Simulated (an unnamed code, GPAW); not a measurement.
## VO2 (model structure): what the settings do to the optical spectrum

Settings are changed, step by step, from a base run on VO2 (model structure). The structure is a model built here, which may or may not match a known phase. The cell is first relaxed with the unnamed code.

Method: DFT, PBE, plane-wave PAW (GPAW data sets), scalar-relativistic, RPA, optical limit, in GPAW 26.7.0.

This is a report of a sequence of runs, with most program output left out.

### 1. The structure

The cell holds 3 atoms: 1 V and 2 O. Cell: a = 2.637 Å, b = 2.637 Å, c = 28.382 Å, α = 90.0°, β = 90.0°, γ = 120.0°. All S replaced by O in a single layer of VS2. Vacuum lies along c. The height across the vacuum is the one that the program set for its solve, not the one typed.

### 2. Relaxation

Spectra hang on bond lengths, so the cell is first brought to its minimum.

This step: DFT, PBE, plane-wave PAW, default files, scalar-relativistic, relaxation (unnamed code).

Contents of input.yaml:

```yaml
crystal:
  lattice:
    - [2.6373498076, -2.9e-09, 0.0]
    - [-1.3186749013, 2.2840119335, 0.0]
    - [0.0, 0.0, 18.84047793]
  atoms:
    - { symbol: V, position: [0.3333333333, 0.6666666667, 0.5], spin: 2.0 }
    - { symbol: O, position: [0.0, 0.0, 0.56080425] }
    - { symbol: O, position: [0.6666666667, 0.3333333333, 0.43919575] }
  periodic: [true, true, false]
magnetization:
  spin_polarized: true
kpoints:
  mp_grid: { grid: [10, 10, 1] }
scf:
  occupations: { method: fermi_dirac, width: 0.05 }
hamiltonian:
  xc: pbe
output:
  forces: true
  stress: true
relax:
  f_tol: 0.02
  max_steps: 50
  cell: {}
```

Started as:

```console
> dft run input.yaml --threads 1 --pin off --max-ram 4096MiB --backend cpu --events-out ev --progress --plain --runs-dir out
```

Elapsed: 87 s, on 1 thread of Arm Neoverse N1, shared host; peak memory 0.47 GiB.

With the open boundary the program solves in a cell lengthened to 28.4 Å along the normal; volumes below are of that cell.

Relaxation path:

```
step  energy less that of the first step (eV)  largest force component (eV/Å)  volume (Å³)
   1                                   0.0000                          0.3665       170.97
   2                                  -0.4145                          0.3034       187.32
   3                                  -0.5066                          0.0979       202.42
   4                                  -0.5126                          0.0066       200.08
  5*                                  -0.5881                          0.0156       200.08
   6                                  -0.5890                          0.2665       204.36
   7                                  -0.5929                          0.0108       204.29
  8*                                  -0.5967                          0.0107       204.29
```

Relaxation steps marked * repeat the geometry before them on a plane-wave basis chosen anew for their cell, so energy and pressure can jump there.

The run keeps the 12 symmetry operations that it works with, so distortions that break them were not tested.

```
cell as run  before  after  change
      a (Å)   2.637  2.883  +9.3 %
      b (Å)   2.637  2.883  +9.3 %
```

The atoms that moved most (Å, along periodic axes as changes of fractional coordinates times the final cell, across vacuum about the mean position):

```
atom     dx     dy      dz  length
  O3  0.000  0.000   0.148   0.148
  O2  0.000  0.000  -0.148   0.148
```

Final coordinates:

```xyz
3
Lattice="2.8830 0.0000 0.0000 -1.4415 2.4967 0.0000 0.0000 0.0000 28.3823" Properties=species:S:1:pos:R:3
V     0.0000    1.6645    9.4202
O     0.0000    0.0000   10.4176
O     1.4415    0.8322    8.4229
```

The relaxation ends with a largest force component of 0.011 eV/Å.

### 3. Ground state

The self-consistent density comes first; it also tells whether there is a gap, which decides the occupations and the need for a Drude term.

This step: DFT, PBE, plane-wave PAW (GPAW data sets), scalar-relativistic, ground state (GPAW 26.7.0).

The cell differs from the one that the last finished run ended in (c 28.382 → 18.840 Å).

Contents of gs.py:

```python
from ase import Atoms
from ase.dft.bandgap import bandgap
from gpaw import GPAW, PW, FermiDirac

atoms = Atoms(['V', 'O', 'O'],
              cell=[[2.882959925564, -0.000000003217, 0.000000000000],
                    [-1.441479959996, 2.496716535239, 0.000000000000],
                    [0.000000000000, 0.000000000000, 18.840477930000]],
              scaled_positions=[[0.333333333333, 0.666666666667, 0.500000000000],
                                [1.000000000000, 1.000000000000, 0.552934902100],
                                [0.666666666667, 0.333333333333, 0.447065097900]],
              pbc=[True, True, False])
atoms.set_initial_magnetic_moments([2.0, 0.0, 0.0])
atoms.calc = GPAW(mode=PW(450), xc='PBE', kpts={'size': (9, 9, 1), 'gamma': True},
                  occupations=FermiDirac(0.05), maxiter=150, txt='gs.txt')
print('energy (eV)', atoms.get_potential_energy())
print('Fermi level (eV)', atoms.calc.get_fermi_level())
print('valence electrons', atoms.calc.get_number_of_electrons())
print('gap (eV)', bandgap(atoms.calc, output=None)[0])
print('direct gap (eV)', bandgap(atoms.calc, direct=True, output=None)[0])
print('moments', atoms.get_magnetic_moments().round(3).tolist())
atoms.calc.write('gs.gpw')
```

Started as:

```console
> OMP_NUM_THREADS=1 python gs.py
```

This step gave:

```
energy       : -23.59 eV
Fermi energy : -3.612 eV
electrons    : 25
site moments : 0.96, -0.014, -0.014 μB
```

There are states at the Fermi level within the smearing, so the occupations stay smeared and the carriers get a Drude term.

### 4. Bands for the response

At the fixed density, many empty bands are solved on the mesh of the response, since the spectrum sums over them.

This step: DFT, PBE, plane-wave PAW (GPAW data sets), scalar-relativistic, bands at fixed density (GPAW 26.7.0).

Contents of nscf.py:

```python
from ase.dft.bandgap import bandgap
from gpaw import GPAW, FermiDirac

calc = GPAW('gs.gpw').fixed_density(kpts={'size': (30, 30, 1), 'gamma': True}, nbands=48, convergence={'bands': 42},
                                    occupations=FermiDirac(0.05), txt='nscf.txt')
print('gap (eV)', bandgap(calc, output=None)[0])
print('direct gap (eV)', bandgap(calc, direct=True, output=None)[0])
print('top band over the Fermi level (eV)', min(calc.get_eigenvalues(kpt=k)[41] for k in range(len(calc.get_ibz_k_points()))) - calc.get_fermi_level())
calc.write('full.gpw', mode='all')
```

Started as:

```console
> OMP_NUM_THREADS=1 python nscf.py
```

### 5. Dielectric function, RPA

Local fields let the induced charge screen the field inside the cell, which as a rule lowers ε, most along directions where the density is uneven.

This step: DFT, PBE, plane-wave PAW (GPAW data sets), scalar-relativistic, RPA, optical limit (GPAW 26.7.0).

Contents of df.py:

```python
from gpaw.response.df import DielectricFunction

df = DielectricFunction('full.gpw', frequencies={'type': 'nonlinear', 'domega0': 0.03, 'omega2': 8},
                        ecut=50,
                        eta=0.1,
                        nbands=42,
                        truncation='2D',
                        rate=0.2,
                        txt='df.txt')
for direction in ['x', 'z']:
    df.get_polarizability(xc='RPA', direction=direction, filename=f'df_{direction}.csv')
```

Started as:

```console
> OMP_NUM_THREADS=1 python df.py
```

This step gave:

```
strongest absorbance peak : 6.560 eV
peak absorbance           : 12.40 %
```

Absorbance of the free sheet, E ∥ x against photon energy; read off at these points:

```
photon energy (eV)  absorbance of the free sheet, E ∥ x (%)
              0.88                                     3.15
              1.00                                     2.49
              1.50                                    0.697
              2.00                                    0.320
              2.50                                    0.553
              3.00                                     2.10
              3.50                                     4.25
              4.00                                     5.57
              4.07                                     5.87
              4.50                                     5.35
              5.00                                     5.96
              5.50                                     8.45
              6.00                                     9.97
              6.50                                     12.3
              7.00                                     10.7
              7.50                                     7.72
              8.00                                     5.40
              8.50                                     4.18
              9.00                                     3.89
              9.50                                     4.47
             10.00                                     1.89
             10.50                                     1.61
             11.00                                     1.30
             11.50                                     1.33
             12.00                                     1.49
             12.50                                     1.86
             13.00                                     1.89
             13.50                                     1.91
             14.00                                     2.22
             14.50                                     2.89
             15.00                                     3.44
             15.50                                     4.23
             16.00                                     4.18
             16.50                                     4.29
             17.00                                     4.55
             17.50                                     5.07
             18.00                                     5.03
             18.50                                     5.57
             19.00                                     6.08
             19.33                                     7.05
             19.50                                     6.61
```

### 6. Fewer bands

Against step 5, at the same geometry, the band count changes.

How many empty bands does the window need?

df.py: that of step 5 with these lines changed.

```diff
@@ -5,3 +5,3 @@
                         eta=0.1,
-                        nbands=42,
+                        nbands=22,
                         truncation='2D',
@@ -9,3 +9,3 @@
                         txt='df.txt')
-for direction in ['x', 'z']:
+for direction in ['x']:
     df.get_polarizability(xc='RPA', direction=direction, filename=f'df_{direction}.csv')
```

Started as:

```console
> OMP_NUM_THREADS=1 python df.py
```

The runs together. Absorbance of the free sheet against photon energy; read off at these points:

```
photon energy (eV)  base run (%)  fewer bands (%)
              0.88          3.15             3.15
              1.00          2.49             2.49
              1.50         0.697            0.696
              2.00         0.320            0.321
              2.50         0.553            0.558
              3.00          2.10             2.12
              3.50          4.25             4.27
              4.00          5.57             5.61
              4.07          5.87             5.91
              4.50          5.35             5.37
              5.00          5.96             5.99
              5.50          8.45             8.50
              6.00          9.97             10.1
              6.50          12.3                -
              7.00          10.7                -
              7.50          7.72                -
              8.00          5.40                -
              8.50          4.18                -
              9.00          3.89                -
              9.50          4.47                -
             10.00          1.89                -
             10.50          1.61                -
             11.00          1.30                -
             11.50          1.33                -
             12.00          1.49                -
             12.50          1.86                -
             13.00          1.89                -
             13.50          1.91                -
             14.00          2.22                -
             14.50          2.89                -
             15.00          3.44                -
             15.50          4.23                -
             16.00          4.18                -
             16.50          4.29                -
             17.00          4.55                -
             17.50          5.07                -
             18.00          5.03                -
             18.50          5.57                -
             19.00          6.08                -
             19.33          7.05                -
             19.50          6.61                -
```

The most distinct maxima of the absorbance of the free sheet (base run) lie at 0.88, 6.55 and 19.33 eV, the highest at 6.55 eV.

### 7. Broadening, 0.02 eV

The broadening is typed; it stands in for lifetimes and for the finite mesh, and it sets peak heights.

df.py: that of step 6 with these lines changed.

```diff
@@ -4,4 +4,4 @@
                         ecut=50,
-                        eta=0.1,
-                        nbands=22,
+                        eta=0.02,
+                        nbands=42,
                         truncation='2D',
```

Started as:

```console
> OMP_NUM_THREADS=1 python df.py
```

The sum runs over mesh points 0.08 Å⁻¹ apart with no interpolation, so peaks are partly noise of the mesh, and the Drude plasma energy, a sum over the Fermi surface, isn't converged.

The absorbance of the free sheet has structure finer than the step of the table below, so its rows give means over 1 eV, whole bins alone (the curve runs from 0.619 to 19.7 eV). Peaks (eV: height): base run 0.9: 3.15, 6.5: 12.4, 19.3: 7.06; broadening, 0.02 eV 3.6: 7.16, 4.7: 7.58, 5.2: 9.71, 5.7: 12.7, 6.6: 14.0, 7.1: 11.8, 19.3: 7.74.

The runs together. The absorbance of the free sheet by photon energy; means over each step:

```
photon energy (eV)  base run (%)  broadening, 0.02 eV (%)
                 2         0.420                    0.225
                 3          2.20                     2.11
                 4          5.19                     5.34
                 5          6.83                     6.89
                 6          10.6                     11.0
                 7          10.5                     10.9
                 8          5.49                     5.24
                 9          4.16                     4.15
                10          2.37                     2.19
                11          1.34                     1.20
                12          1.52                     1.44
                13          1.88                     1.81
                14          2.30                     2.22
                15          3.53                     3.57
                16          4.20                     4.23
                17          4.44                     4.41
                18          5.09                     5.11
                19          6.18                     6.33
```

### 8. Carrier damping, 0.4 eV

The Drude term's damping is changed.

df.py: that of step 7 with these lines changed.

```diff
@@ -4,6 +4,6 @@
                         ecut=50,
-                        eta=0.02,
+                        eta=0.1,
                         nbands=42,
                         truncation='2D',
-                        rate=0.2,
+                        rate=0.4,
                         txt='df.txt')
```

Started as:

```console
> OMP_NUM_THREADS=1 python df.py
```

This step gave:

| Item | Value |
| --- | --- |
| peak absorbance | 12.41 % |

The runs together. Absorbance of the free sheet against photon energy; read off at these points:

```
photon energy (eV)  base run (%)  carrier damping, 0.4 eV (%)
              0.88          3.15                            -
              1.00          2.49                            -
              1.50         0.697                        0.803
              2.00         0.320                        0.387
              2.50         0.553                        0.597
              3.00          2.10                         2.13
              3.50          4.25                         4.27
              4.00          5.57                         5.59
              4.07          5.87                         5.88
              4.50          5.35                         5.37
              5.00          5.96                         5.97
              5.50          8.45                         8.46
              6.00          9.97                         9.98
              6.50          12.3                         12.3
              7.00          10.7                         10.7
              7.50          7.72                         7.73
              8.00          5.40                         5.40
              8.50          4.18                         4.19
              9.00          3.89                         3.89
              9.50          4.47                         4.47
             10.00          1.89                         1.90
             10.50          1.61                         1.61
             11.00          1.30                         1.31
             11.50          1.33                         1.34
             12.00          1.49                         1.49
             12.50          1.86                         1.86
             13.00          1.89                         1.89
             13.50          1.91                         1.91
             14.00          2.22                         2.22
             14.50          2.89                         2.89
             15.00          3.44                         3.45
             15.50          4.23                         4.23
             16.00          4.18                         4.18
             16.50          4.29                         4.30
             17.00          4.55                         4.55
             17.50          5.07                         5.08
             18.00          5.03                         5.03
             18.50          5.57                         5.57
             19.00          6.08                         6.08
             19.33          7.05                         7.05
             19.50          6.61                         6.61
```

The strongest peak stays at 6.56 eV.

### 9. What came out

```yaml
strongest_absorbance_peak: 6.56 eV
peak_absorbance: 12.4 %
```

**Reading.** In the base run the highest peak of the absorbance, the carriers’ rise at the lowest energies apart, is 12.4 % of normally incident light, at 6.56 eV (E ∥ x, up to 20 eV). The carriers' damping of 0.2 eV is typed, not computed; it shapes the response at the lowest energies. The magnetic state comes from one start and need not be the lowest. The sum runs over mesh points, so small or evenly spaced maxima can still be ripples of the mesh. The curves end at 20 eV, about where the summed bands run out. GPAW gives the polarisability directly, with the Coulomb interaction cut off across the sheet. In this version of GPAW the matrix elements of the optical limit are incomplete, which can lower ε − 1 by up to a tenth where first-row anions or d states rule, and shift it by more in d metals. GPAW's carrier term has the form −ωp²/(ω + i·rate)², which damps like twice the rate and fails at low energy, so the curves leave the lowest energies out.

[Machine, clock and banner lines and Python warnings are left out of the logs.]

[Logs are printed without paths, hosts, clocks, repeated set-up lines and the standing remarks that a program may print on its own settings, such as how far it seeks lower states.]

[Hosts, paths, dates, database ids (printed as entryN), source tags and the programs' standing remarks are cut or masked in the printed files.]
